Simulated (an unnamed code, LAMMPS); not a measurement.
# Molecular dynamics of glassy 54P2O5-23K2O-23MgO (mol %) (64 atoms)

Aim: follow glassy 54P2O5-23K2O-23MgO (mol %) (64 atoms) for a short time with forces from DFT, then look at structure and electrons in the last frame.

Program: the unnamed code. Level of theory: Kohn-Sham DFT, PBE, PAW (set soft_2), plane waves. Results are calculated unless marked as measured.

**1. Set-up**

The cell holds 64 atoms: 14 P, 6 K, 3 Mg and 41 O. Its edges and angles: a = 9.740 Å, b = 9.740 Å, c = 9.740 Å, α = 90.0°, β = 90.0°, γ = 90.0°. 64 atoms (14 P, 6 K, 3 Mg, 41 O) placed at random at 2.49 g/cm³, melted at 4000 K for 10 ps at fixed volume with the Morse and Coulomb pair potential with partial charges (Pedone, Malavasi, Menziani, Cormack and Segre, J. Phys. Chem. B 110, 11780 (2006)). Quenched from 4000 K to 300 K at 6 K/ps and fixed volume, held 10 ps at zero pressure, then minimised at fixed cell.

Before any run, some limits are plain. The quench rate of 6 K/ps is many orders above laboratory rates, so the cell is likely richer in defects and strain than a real sample. The network of bonds at the start is that of the classical potential that made the cell, and needn't be the one that DFT or experiment would give. Only the Γ point is sampled, in a cell whose shortest periodic width is 10 Å.

**2. Making the structure**

A classical potential makes the cell.

This step: classical MD, Morse and Coulomb pair potential with partial charges (Pedone, Malavasi, Menziani, Cormack and Segre, J. Phys. Chem. B 110, 11780 (2006)) (LAMMPS 22 Jul 2025 - Update 4).

Contents of in.lmp:

```
# melt-quench of P14K6Mg3O41
units metal
atom_style charge
boundary p p p
region box block 0 9.7669 0 9.7669 0 9.7669
create_box 4 box
mass 1 30.9738   # P
mass 2 39.0983   # K
mass 3 24.3050   # Mg
mass 4 15.9990   # O
create_atoms 1 random 14 304557 NULL overlap 1.5 maxtry 2000
create_atoms 2 random 6 304564 NULL overlap 1.5 maxtry 2000
create_atoms 3 random 3 304571 NULL overlap 1.5 maxtry 2000
create_atoms 4 random 41 304578 NULL overlap 1.5 maxtry 2000
pair_style hybrid/overlay pedone 5.5 coul/long 8.0
pair_coeff * * coul/long
pair_coeff 1 4 pedone 0.831326 2.585833 1.800790 1   # P-O
pair_coeff 2 4 pedone 0.011612 2.062605 3.305308 5   # K-O
pair_coeff 3 4 pedone 0.038908 2.281000 2.586153 5   # Mg-O
pair_coeff 4 4 pedone 0.042395 1.379316 3.618701 22   # O-O
set type 1 charge 3
set type 2 charge 0.6
set type 3 charge 1.2
set type 4 charge -1.2
kspace_style pppm 1.0e-4
neigh_modify delay 0 every 1 check yes
thermo_style custom step time temp pe press density
thermo_modify norm yes
timestep 0.002
thermo 100
min_style cg
minimize 1e-4 1e-4 200 2000
reset_timestep 0
velocity all create 4000 304558 mom yes dist gaussian
# [... 14 lines left out ...]
thermo 1666
fix md all npt temp 300 300 0.2 iso 0 0 2
run 5000 post no
unfix md
thermo 100
min_style cg
minimize 0 1e-3 2000 20000
write_dump all custom glass.dump id type xs ys zs modify sort id
```

Run with:

```
> lmp -in in.lmp -log none -nocite
```

Numbers of over 12 decimals in the logs are rounded to 6 here.

Output:

```text
LAMMPS (22 Jul 2025 - Update 4)
Created orthogonal box = (0 0 0) to (9.7669 9.7669 9.7669)
Created 14 atoms
Created 6 atoms
Created 3 atoms
Created 41 atoms
PPPM initialization ...
  G vector (1/distance) = 0.39232986
  grid = 12 12 12
  estimated relative force accuracy = 4.1287992e-05
   Step          Time           Temp          PotEng         Press         Density
         0   0              0             -2.8342015      569151.61      2.4900347
       100   0.2            0             -18.668626      1986.7117      2.4900347
       101   0.202          0             -18.670382      1658.7932      2.4900347
[... 40 lines left out ...]
    318206   636.412        346.05202     -18.758829     -3880.9892      2.511886
    319333   638.666        299.41829     -18.759536      11254.766      2.5110849
   Step          Time           Temp          PotEng         Press         Density
    319333   638.666        299.41829     -18.759536      11254.584      2.5110849
    319356   638.712        299.41829     -18.794616      1436.6345      2.5110849
Minimization stats:
  Stopping criterion = linesearch alpha is zero
  Energy initial, next-to-last, final =
     -18.7595356447053  -18.7946157205961  -18.7946157205961
  Force two-norm initial, final = 13.669073 0.61839121
  Iterations, force evaluations = 23 79
```

**3. Dynamics at 400 K**

A Nosé–Hoover thermostat steers the temperature while disturbing the dynamics little. The time step is 1.0 fs.

Contents of input.yaml:

```yaml
crystal:
  lattice:
    - [9.73953, 0.0, 0.0]
    - [0.0, 9.73953, 0.0]
    - [0.0, 0.0, 9.73953]
  atoms:
    - { symbol: P, position: [0.23679, 0.14885, 0.98606] }
    - { symbol: P, position: [0.6559, 0.56192, 0.82902] }
    - { symbol: P, position: [0.85856, 0.80575, 0.89228] }
    - { symbol: P, position: [0.15971, 0.68896, 0.868] }
    - { symbol: P, position: [0.06838, 0.39689, 0.35049] }
    - { symbol: P, position: [0.07824, 0.4375, 0.0388] }
    - { symbol: P, position: [0.77479, 0.72743, 0.49194] }
    - { symbol: P, position: [0.554, 0.41794, 0.09057] }
    - { symbol: P, position: [0.24013, 0.23007, 0.68124] }
    - { symbol: P, position: [0.41272, 0.8836, 0.90418] }
    - { symbol: P, position: [0.54861, 0.09844, 0.39964] }
    - { symbol: P, position: [0.50436, 0.8552, 0.60266] }
    - { symbol: P, position: [0.41272, 0.63353, 0.26652] }
    - { symbol: P, position: [0.25, 0.13881, 0.30729] }
    - { symbol: K, position: [0.03982, 0.83226, 0.21288] }
    - { symbol: K, position: [0.13489, 0.78252, 0.4734] }
    - { symbol: K, position: [0.96105, 0.03052, 0.55363] }
    - { symbol: K, position: [0.9567, 0.48349, 0.65889] }
    - { symbol: K, position: [0.79847, 0.13099, 0.07557] }
    - { symbol: K, position: [0.8274, 0.2105, 0.7581] }
    - { symbol: Mg, position: [0.30779, 0.55105, 0.57344] }
    - { symbol: Mg, position: [0.7282, 0.38426, 0.40037] }
    - { symbol: Mg, position: [0.6714, 0.85246, 0.18837] }
    - { symbol: O, position: [0.34752, 0.01852, 0.95212] }
    - { symbol: O, position: [0.80269, 0.82028, 0.37057] }
    - { symbol: O, position: [0.17609, 0.27709, 0.34157] }
    - { symbol: O, position: [0.26171, 0.134, 0.14987] }
    - { symbol: O, position: [0.28288, 0.78542, 0.8972] }
    - { symbol: O, position: [0.09868, 0.07228, 0.97194] }
    - { symbol: O, position: [0.38431, 0.77433, 0.55402] }
    - { symbol: O, position: [0.52321, 0.62565, 0.78345] }
    - { symbol: O, position: [0.76664, 0.67796, 0.85322] }
    - { symbol: O, position: [0.83213, 0.82705, 0.04416] }
    - { symbol: O, position: [0.27828, 0.09771, 0.61151] }
    - { symbol: O, position: [0.26569, 0.20706, 0.83559] }
    - { symbol: O, position: [0.52217, 0.83885, 0.00114] }
    - { symbol: O, position: [0.45356, 0.52796, 0.14899] }
    - { symbol: O, position: [0.63034, 0.21339, 0.45914] }
    - { symbol: O, position: [0.39567, 0.53905, 0.38739] }
    - { symbol: O, position: [0.10992, 0.51051, 0.4425] }
    - { symbol: O, position: [0.08767, 0.25486, 0.66206] }
    - { symbol: O, position: [0.18106, 0.62403, 0.73163] }
    - { symbol: O, position: [0.01538, 0.75995, 0.87907] }
    - { symbol: O, position: [0.14338, 0.5689, 0.97432] }
    - { symbol: O, position: [0.47696, 0.29649, 0.03829] }
    - { symbol: O, position: [0.93173, 0.33332, 0.38] }
    - { symbol: O, position: [0.94308, 0.41814, 0.97083] }
    - { symbol: O, position: [0.47425, 0.89656, 0.75535] }
    - { symbol: O, position: [0.8928, 0.74342, 0.59143] }
    - { symbol: O, position: [0.53278, 0.7297, 0.282] }
    - { symbol: O, position: [0.62494, 0.49347, 0.96981] }
    - { symbol: O, position: [0.06456, 0.45044, 0.19722] }
    - { symbol: O, position: [0.53084, 0.98433, 0.51135] }
    - { symbol: O, position: [0.71097, 0.45636, 0.73354] }
    - { symbol: O, position: [0.159, 0.02421, 0.35083] }
    - { symbol: O, position: [0.28325, 0.70617, 0.22423] }
    - { symbol: O, position: [0.39987, 0.13929, 0.35696] }
    - { symbol: O, position: [0.17018, 0.31289, 0.02209] }
    - { symbol: O, position: [0.31974, 0.35293, 0.63369] }
    - { symbol: O, position: [0.64285, 0.77948, 0.57207] }
    - { symbol: O, position: [0.75822, 0.58055, 0.44816] }
    - { symbol: O, position: [0.82136, 0.93131, 0.81282] }
    - { symbol: O, position: [0.61441, 0.03792, 0.27325] }
    - { symbol: O, position: [0.65548, 0.38256, 0.20076] }
kpoints:
  mp_grid: { grid: [1, 1, 1] }
hamiltonian:
  xc: pbe
scf:
  occupations: { method: gaussian, width: 0.05 }
output:
  forces: true
md:
  timestep: 1.0
  n_steps: 417
  ensemble: nvt_nose_hoover
  temperature: 400
  initial_velocities: maxwell_boltzmann
  seed: 8628
```

Run with:

```
> dft run input.yaml --threads 4 --pin off --max-ram 8192MiB --backend cpu --events-out ev --progress --plain --runs-dir out
```

Output:

```text
Warning: md: disabling space-group detection — thermal motion breaks the input geometry's symmetry, so no spatial operation reduces the k-mesh or symmetrises the density; time reversal is kept, so that k and −k are solved as one point where they differ and the mesh holds both, and exact exchange and, on two spinor components, a DFT+U term hold to it where the run has them: [...]
Engine: dft, x86_64-unknown-linux-gnu
Pseudopotentials: kind: paw
Pseudopotential: P, paw, valence charge 5, recommended cutoff 420 eV (normal), P.paw
Pseudopotential: K, paw, valence charge 9, recommended cutoff 420 eV (normal), K.paw
Pseudopotential: Mg, paw, valence charge 10, recommended cutoff 420 eV (normal), Mg.paw
Pseudopotential: O, paw, valence charge 6, recommended cutoff 420 eV (normal), O.paw
[... 5 lines on functional and potentials left out ...]
Crystal: 64 atoms, lattice volume = 923.877 Å³
Basis set: ecut = 420 eV, 17941 PW (Γ), exchange–correlation on 144×144×144 points (8 copies of the dense FFT grid, shifted against one another)
Bands: 264, of which v1, the nominal top of the filled ones, is band 200 counted from 1 (199 counted from 0)
Symmetry: 1 space group operations
k-points: 1
[... 9 lines on functional and potentials left out ...]
Initial density: superposition of atomic densities (neutral atoms: chi_scale 0, normalization atom), corrected by the library's trained network
Initial wavefunctions: pseudopotential atomic-orbital guess
Functional: x = pbe(κ = 0.804, μ = 0.219515), c = pbe(β = 0.066725)
SCF iter   1: F=—  HF=-48870.792011 eV  |F-HF|=—  |Δ(HF+E_count)|=         —  Δρ=4.61e-3  dr2=3.43e-1  ethr=1.77e-3  ⟨swp⟩=7.0  Hψ=1363  notcnv=0  defer=53
preconditioner: auto → Resta (q_TF=auto, 2.373 Å⁻¹)  ε∞=3.1  [insulator: Δε(μ)=2.589 eV  Ē_g=16.161 eV  σ=0.050 eV  W_gap=1.00  n_scr=202 (ndim 8)  ℏωp=23.3 eV  f_vac=0.172  D(μ)=0.00/eV (n_scr^D=0)  ε∞_Penn≈3.1]
SCF iter   2: F=—  HF=-48870.711028 eV  |F-HF|=—  |Δ(HF+E_count)|=   8.10e-2  Δρ=2.33e-3  dr2=7.34e-2  ethr=8.58e-5  ⟨swp⟩=3.0  Hψ=505  notcnv=0  defer=60
SCF iter   3: F=—  HF=-48870.694381 eV  |F-HF|=—  |Δ(HF+E_count)|=   1.66e-2  Δρ=1.01e-3  dr2=2.22e-2  ethr=1.83e-5  ⟨swp⟩=3.0  Hψ=359  notcnv=0  defer=60
SCF iter   4: F=—  HF=-48870.687841 eV  |F-HF|=—  |Δ(HF+E_count)|=   6.54e-3  Δρ=4.71e-4  dr2=2.43e-3  ethr=5.55e-6  ⟨swp⟩=3.0  Hψ=367  notcnv=0  defer=60
SCF iter   5: F=—  HF=-48870.687583 eV  |F-HF|=—  |Δ(HF+E_count)|=   2.58e-4  Δρ=2.51e-4  dr2=5.14e-4  ethr=6.09e-7  ⟨swp⟩=3.0  Hψ=458  notcnv=0  defer=60
SCF iter   6: F=—  HF=-48870.687573 eV  |F-HF|=—  |Δ(HF+E_count)|=   1.01e-5  Δρ=6.99e-5  dr2=3.78e-5  ethr=1.28e-7  ⟨swp⟩=3.0  Hψ=389  notcnv=0  defer=60
SCF iter   7: F=—  HF=-48870.688839 eV  |F-HF|=—  |Δ(HF+E_count)|=   1.27e-3  Δρ=3.06e-5  dr2=7.71e-6  ethr=9.44e-9  ⟨swp⟩=3.0  Hψ=471  notcnv=0  defer=60
SCF iter   8: F=—  HF=-48870.688840 eV  |F-HF|=—  |Δ(HF+E_count)|=   1.23e-6  Δρ=9.95e-6  dr2=8.89e-7  ethr=1.93e-9  ⟨swp⟩=3.0  Hψ=380  notcnv=0  defer=60
SCF iter   9: F=—  HF=-48870.688840 eV  |F-HF|=—  |Δ(HF+E_count)|=   6.47e-7  Δρ=3.61e-6  dr2=1.20e-7  ethr=2.22e-10  ⟨swp⟩=3.0  Hψ=389  notcnv=0  defer=60
SCF iter  10: F=-48870.688841 eV  HF=-48870.688841 eV  |F-HF|=1.38e-8  |Δ(HF+E_count)|=   7.30e-8  Δρ=2.22e-6  dr2=3.82e-8  ethr=1.60e-11  ⟨swp⟩=6.0  Hψ=939  notcnv=0
SCF 1 converged in 10 iterations: F = -48870.688841 eV  dr2 = 3.82e-8
  greatest PAW one-centre occupation: 1.000 electrons in one spin orbital (limit 2), on the Mg atom at site 21 (counted from 0), in its partial waves of l = 0
md step     0: t =     0.00 fs  T =   400.0 K  F+E_penalty+E_count = -48870.68884054 eV  E_kin = 3.257352 eV  conserved = -48867.43148857 eV  (10 SCF iters)
[... from here on, the SCF cycles and remarks between the steps are left out ...]
md step     1: t =     1.00 fs  T =   404.3 K  F+E_penalty+E_count = -48870.72410267 eV  E_kin = 3.292729 eV  conserved = -48867.43137255 eV  (9 SCF iters)
md step     2: t =     2.00 fs  T =   410.2 K  F+E_penalty+E_count = -48870.77117769 eV  E_kin = 3.340281 eV  conserved = -48867.43088776 eV  (9 SCF iters)
md step     3: t =     3.00 fs  T =   418.4 K  F+E_penalty+E_count = -48870.83774687 eV  E_kin = 3.407574 eV  conserved = -48867.43013728 eV  (8 SCF iters)
md step     4: t =     4.00 fs  T =   430.5 K  F+E_penalty+E_count = -48870.93539421 eV  E_kin = 3.505948 eV  conserved = -48867.42935083 eV  (8 SCF iters)
md step     5: t =     5.00 fs  T =   447.8 K  F+E_penalty+E_count = -48871.07605503 eV  E_kin = 3.647012 eV  conserved = -48867.42882950 eV  (4 SCF iters)
md step     6: t =     6.00 fs  T =   471.3 K  F+E_penalty+E_count = -48871.26742853 eV  E_kin = 3.838166 eV  conserved = -48867.42883495 eV  (4 SCF iters)
md step     7: t =     7.00 fs  T =   500.9 K  F+E_penalty+E_count = -48871.50893332 eV  E_kin = 4.078648 eV  conserved = -48867.42948712 eV  (4 SCF iters)
md step     8: t =     8.00 fs  T =   535.1 K  F+E_penalty+E_count = -48871.78987370 eV  E_kin = 4.357754 eV  conserved = -48867.43071155 eV  (3 SCF iters)
md step     9: t =     9.00 fs  T =   571.7 K  F+E_penalty+E_count = -48872.09055679 eV  E_kin = 4.655913 eV  conserved = -48867.43227714 eV  (3 SCF iters)
md step    10: t =    10.00 fs  T =   607.6 K  F+E_penalty+E_count = -48872.38573551 eV  E_kin = 4.948033 eV  conserved = -48867.43390202 eV  (9 SCF iters)
md step    11: t =    11.00 fs  T =   639.5 K  F+E_penalty+E_count = -48872.64897856 eV  E_kin = 5.207803 eV  conserved = -48867.43533066 eV  (4 SCF iters)
md step    12: t =    12.00 fs  T =   664.6 K  F+E_penalty+E_count = -48872.85678313 eV  E_kin = 5.411803 eV  conserved = -48867.43636130 eV  (4 SCF iters)
md step    13: t =    13.00 fs  T =   680.7 K  F+E_penalty+E_count = -48872.99190676 eV  E_kin = 5.542858 eV  conserved = -48867.43684502 eV  (4 SCF iters)
md step    14: t =    14.00 fs  T =   686.8 K  F+E_penalty+E_count = -48873.04582867 eV  E_kin = 5.592508 eV  conserved = -48867.43669068 eV  (4 SCF iters)
md step    15: t =    15.00 fs  T =   683.1 K  F+E_penalty+E_count = -48873.02019079 eV  E_kin = 5.562431 eV  conserved = -48867.43589501 eV  (3 SCF iters)
md step    16: t =    16.00 fs  T =   671.0 K  F+E_penalty+E_count = -48872.92682895 eV  E_kin = 5.464435 eV  conserved = -48867.43457000 eV  (3 SCF iters)
md step    17: t =    17.00 fs  T =   653.1 K  F+E_penalty+E_count = -48872.78595680 eV  E_kin = 5.318620 eV  conserved = -48867.43294915 eV  (4 SCF iters)
md step    18: t =    18.00 fs  T =   632.4 K  F+E_penalty+E_count = -48872.62242011 eV  E_kin = 5.149633 eV  conserved = -48867.43135538 eV  (4 SCF iters)
md step    19: t =    19.00 fs  T =   611.7 K  F+E_penalty+E_count = -48872.46063349 eV  E_kin = 4.981668 eV  conserved = -48867.43011822 eV  (3 SCF iters)
md step    20: t =    20.00 fs  T =   593.5 K  F+E_penalty+E_count = -48872.31952392 eV  E_kin = 4.833498 eV  conserved = -48867.42946223 eV  (8 SCF iters)
md step    21: t =    21.00 fs  T =   579.0 K  F+E_penalty+E_count = -48872.20907168 eV  E_kin = 4.715092 eV  conserved = -48867.42943372 eV  (4 SCF iters)
md step    22: t =    22.00 fs  T =   568.2 K  F+E_penalty+E_count = -48872.12953332 eV  E_kin = 4.626844 eV  conserved = -48867.42990306 eV  (4 SCF iters)
md step    23: t =    23.00 fs  T =   560.1 K  F+E_penalty+E_count = -48872.07334459 eV  E_kin = 4.561415 eV  conserved = -48867.43063964 eV  (4 SCF iters)
[...]
md step   410: t =   410.00 fs  T =   359.4 K  F+E_penalty+E_count = -48875.74182377 eV  E_kin = 2.926934 eV  conserved = -48867.43947491 eV  (8 SCF iters)
md step   411: t =   411.00 fs  T =   360.2 K  F+E_penalty+E_count = -48875.75285881 eV  E_kin = 2.933639 eV  conserved = -48867.43940492 eV  (4 SCF iters)
md step   412: t =   412.00 fs  T =   360.7 K  F+E_penalty+E_count = -48875.76070202 eV  E_kin = 2.937263 eV  conserved = -48867.43928170 eV  (4 SCF iters)
md step   413: t =   413.00 fs  T =   361.0 K  F+E_penalty+E_count = -48875.76711606 eV  E_kin = 2.939527 eV  conserved = -48867.43915006 eV  (4 SCF iters)
md step   414: t =   414.00 fs  T =   361.3 K  F+E_penalty+E_count = -48875.77389856 eV  E_kin = 2.942175 eV  conserved = -48867.43906301 eV  (4 SCF iters)
md step   415: t =   415.00 fs  T =   361.8 K  F+E_penalty+E_count = -48875.78208669 eV  E_kin = 2.946201 eV  conserved = -48867.43906174 eV  (4 SCF iters)
md step   416: t =   416.00 fs  T =   362.4 K  F+E_penalty+E_count = -48875.79133975 eV  E_kin = 2.951245 eV  conserved = -48867.43916345 eV  (3 SCF iters)
md step   417: t =   417.00 fs  T =   362.9 K  F+E_penalty+E_count = -48875.79974883 eV  E_kin = 2.955414 eV  conserved = -48867.43935048 eV  (8 SCF iters)
SCF converged after 8 iterations
Free energy (F): -48875.799749 eV
Harris-Foulkes:  -48875.799749 eV  (|F-HF|=1.49e-8)
Internal energy: -48875.799749 eV  (E = F + TS)
E sigma→0 (E₀):  -48875.799749 eV
Fermi energy:    5.385800 eV
--- Per-component energies (eV) ---
  E_band       = -3140.677131
  E_kinetic    = 10125.042774
  E_local      = -31718.925766  (includes V_loc(G=0)·N_el)
  E_nonlocal   = 2755.463670
  E_hartree    = 11704.513857
  E_xc         = -4822.217934
  E_vxc        = -5861.792304  (∫ρ·V_xc dr)
  E_paw        = -20036.736997  (= ΣΔE_a)
  E_vpaw       = -1849.585054  (= ΣTr[D̂ρ^β])
  E_aug_tail   = 0.102284  (compensation charges beyond the density's cutoff)
  E_ewald      = -16883.041637
  E_smearing   = -0.000000  (= −TS)
  E_closure    = -0.000000  (closes the sum)
  Σ components = -48875.799749   (vs F -48875.799749, Δ=0.00e0)
--- Forces (eV/Å), atoms counted from 1 ---
  atom   1  P      1.80529982     2.35017908     2.56256721
  atom   2  P      1.14525946     1.38147340    -0.67650198
  atom   3  P      1.10000530    -2.04875070    -0.29374397
  atom   4  P     -1.52290396     0.20726695     1.48607099
  atom   5  P     -0.89468166    -1.52393590     0.27234554
  atom   6  P      1.56656371    -1.25744511     1.49097317
  atom   7  P     -0.56430191    -0.46724048     0.79063831
  atom   8  P     -0.20170680     0.68647149     0.76351846
  atom   9  P     -0.92333783    -0.64764245    -1.09953194
  atom  10  P     -0.70635927    -0.91375374    -1.07902042
  atom  11  P     -0.33252398    -0.72228382     0.00859956
  atom  12  P     -0.52454818     0.53066012    -0.22773390
  atom  13  P     -0.24328907    -0.59873081     0.92660043
  atom  14  P     -0.53873729    -0.89661835    -0.19445187
[...]
atom  63  O      0.29925767     1.10834605     0.33844548
  atom  64  O      0.46894276     0.20387190    -0.17446508
  max |Σ_I F_I| component: 5.85e-5 eV/Å
--- MD trajectory: 417 steps, t = 0.0 → 417.0 fs ---
  final state: T = 362.9 K   F+E_penalty+E_count = -48875.79974883 eV   E_kin = 2.955414 eV
  conserved energy: peak-to-peak 1.312e-2 eV (2.051e-4 eV/atom) over 417.0 fs
```

Elapsed: 14 min, on 4 threads of Intel Xeon Platinum 8488C (Sapphire Rapids), shared host; peak memory 1.3 GiB; 52 min of CPU time.

The program notes that it switched symmetry off.

The trajectory, sampled:

```
time (fs)  T (K)  potential (meV/atom)  conserved (meV/atom)
      0.0    400                   0.0                  0.00
     28.0    518                 -17.0                  0.00
     56.0    644                 -39.9                 -0.06
     83.0    551                 -38.0                 -0.01
    111.0    565                 -47.4                 -0.05
    139.0    558                 -53.5                 -0.05
    167.0    449                 -47.2                 -0.04
    195.0    435                 -51.7                 -0.03
    222.0    527                 -69.6                 -0.09
    250.0    522                 -75.9                 -0.09
    278.0    391                 -65.4                 -0.09
    306.0    444                 -77.1                 -0.12
    334.0    385                 -73.8                 -0.09
    361.0    398                 -79.0                 -0.10
    389.0    411                 -83.8                 -0.14
    417.0    363                 -79.9                 -0.12
```

Mean square displacement from the first frame to the last: P 0.21 Å², K 1.6 Å², Mg 0.72 Å², O 0.37 Å².

[end of part 1 of 3]

[Logs are printed without paths, hosts, clocks, repeated set-up lines and the standing remarks that a program may print on its own settings, such as how far it seeks lower states.]

[Hosts, paths, dates, database ids (printed as entryN), source tags and the programs' standing remarks are cut or masked in the printed files.]
